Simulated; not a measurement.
The system is EuNiGe3, space group I4mm.

The structure is tetragonal, space group I4mm (No. 107). The conventional cell has a = 4.332 Å, b = 4.332 Å, c = 9.813 Å, α = 90.00°, β = 90.00°, γ = 90.00°. Nearest to Eu lie 12 Ge at 3.17 to 3.30 Å and 5 Ni at 3.38 to 3.42 Å. Ni has 5 Ge at 2.33 to 2.37 Å and 5 Eu at 3.38 to 3.42 Å nearest. Ge has 2 Ni at 2.37 Å and 6 Ge at 2.70 to 3.06 Å and 4 Eu at 3.24 to 3.30 Å nearest. Nearest to Ge lie 1 Ni at 2.33 Å and 4 Ge at 2.70 Å and 4 Eu at 3.17 Å. Farther neighbours are not listed.

```
Eu Ni Ge
1.0
    -2.16576    2.16576    4.90648
     2.16576   -2.16576    4.90648
     2.16576    2.16576   -4.90648
Eu Ni Ge
1 1 3
Direct
  0.00163 0.00163 0.00000
  0.34594 0.34594 0.00000
  0.24737 0.74737 0.50000
  0.74737 0.24737 0.50000
  0.58318 0.58318 0.00000
```

Method: PBE with U = 6 eV on Eu f; plane-wave spin-polarised DFT, collinear, default PAW files, self-consistent single point. Run with cutoff 420 eV, 12×12×12 k-mesh, Fermi-Dirac occupations, smearing width 0.15 eV, initial order ferro ++, supercell matrix ([1, 0, 0], [0, 1, 0], [0, 0, 1]), start orbitals atoms, starting moments 7 1 0 0 0 μB. The run is spin-polarised. Functional: PBE with U = 6 eV on Eu f. The cell is a computed entry of a database, at its computed volume; whether it is the phase that this substance takes at low temperature was not checked, so the results belong to this structure alone. The 4f shell is half filled, so it carries no orbital moment to first order.

**Question.** What does the calculation give for the site moment?

By Hund's rule a half-filled 4f shell holds seven parallel spins, so Eu carries about 7 μB. The site moments add up to 6.81 μB, near the cell's 6.96 μB; the rest lies between the atoms. Symmetry leaves 4 kinds of site among the 5 atoms, and equivalent atoms carry values of equal size. Of the site moment by atom, the largest in size is 6.88 μB, on Eu1.

Site moment by atom:

| atom | site moment (μB) |
| --- | --- |
| Eu1 | 6.88 |
| Ni2 | -0.03 |
| Ge3 | -0.01 |
| Ge4 | -0.01 |
| Ge5 | -0.01 |

Measured cost: 2 min on 4 threads of Arm Neoverse V2, shared host (SCF, PBE+U, spin-polarised, EuNiGe3, 5 atoms, k-mesh 12×12×12, cutoff 420 eV).

[Logs and program files are shortened in this print: banners, set-up blocks, solver, clock and traceback lines can be left out without a mark of their own.]

[Logs are printed without paths, hosts, clocks, repeated set-up lines and the standing remarks that a program may print on its own settings, such as how far it seeks lower states.]

[Hosts, paths, dates, database ids (printed as entryN), source tags and the programs' standing remarks are cut or masked in the printed files.]

[Where a cell is said to come from a database of computed structures, the database is the Materials Project.]
